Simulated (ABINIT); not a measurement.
Planning a run of ABINIT 10.8.3 on AlP (P6_3mc). The input:

```
acell 3*1.0 Angstrom
rprim 
  3.863482788917 0.000000000021 0.000000000000
  -1.931741394477 3.345874242275 0.000000000000
  0.000000000000 0.000000000000 6.341443150000
ntypat 2
znucl 13 15
natom 4
typat 1 1 2 2
xred 
  0.333333333333 0.666666666667 0.000069000000
  0.666666666667 0.333333333333 0.500069000000
  0.333333333333 0.666666666667 0.374931000000
  0.666666666667 0.333333333333 0.874931000000
pp_dirpath "pseudos"
pseudos "Al.upf, P.upf"
ecut 18
ngkpt 3 3 2
nshiftk 1
shiftk 0 0 0
kptopt 1
chksymbreak 0
istwfk *1
occopt 1
irdwfk 1
optdriver 4
nband 55
gwcalctyp 27
ecutsigx 18
symsigma 0
nkptgw 6
kptgw 
  0.0000000000 0.0000000000 0.0000000000
  0.3333333333 0.0000000000 0.0000000000
  0.3333333333 0.3333333333 0.0000000000
  0.0000000000 0.0000000000 0.5000000000
  0.3333333333 0.0000000000 0.5000000000
  0.3333333333 0.3333333333 0.5000000000
bdgw 
  1 22
  1 22
  1 22
  1 22
  1 22
  1 22
ecuteps 3.2
irdscr 1
irdqps 1
rhoqpmix 0.3
indata_prefix "in"
outdata_prefix "out"
tmpdata_prefix "tmp"
```

```sh
OMP_NUM_THREADS=1 mpirun -n 4 abinit run.abi > log
```

Q: Estimate wall time and host memory on 4 MPI ranks of Intel Xeon Platinum 8259CL at 2.50GHz (Skylake/Cascade Lake), shared host.

It took 15 s; on shared hardware allow 7.7 s to 31 s. Peak host memory was 0.69 GiB.

[Paths, hosts, dates, memory and timing lines, banners, echoed tables and standing remarks are left out of the program output.]

[Logs are printed without paths, hosts, clocks, repeated set-up lines and the standing remarks that a program may print on its own settings, such as how far it seeks lower states.]

[Runs of the session that timed out or met a known fault of the program may be left out.]

[Hosts, paths, dates, database ids (printed as entryN), source tags and the programs' standing remarks are cut or masked in the printed files.]

[G0W0 gaps are taken among the corrected bands and points alone; a level outside them can change the order at an edge.]

[Where the unnamed code stands beside ABINIT at settings called matched, ABINIT's density can come from a denser mesh and the files from another edition; pairs whose starting gaps differed by over 0.03 eV were left out, so agreement reads better than it is.]
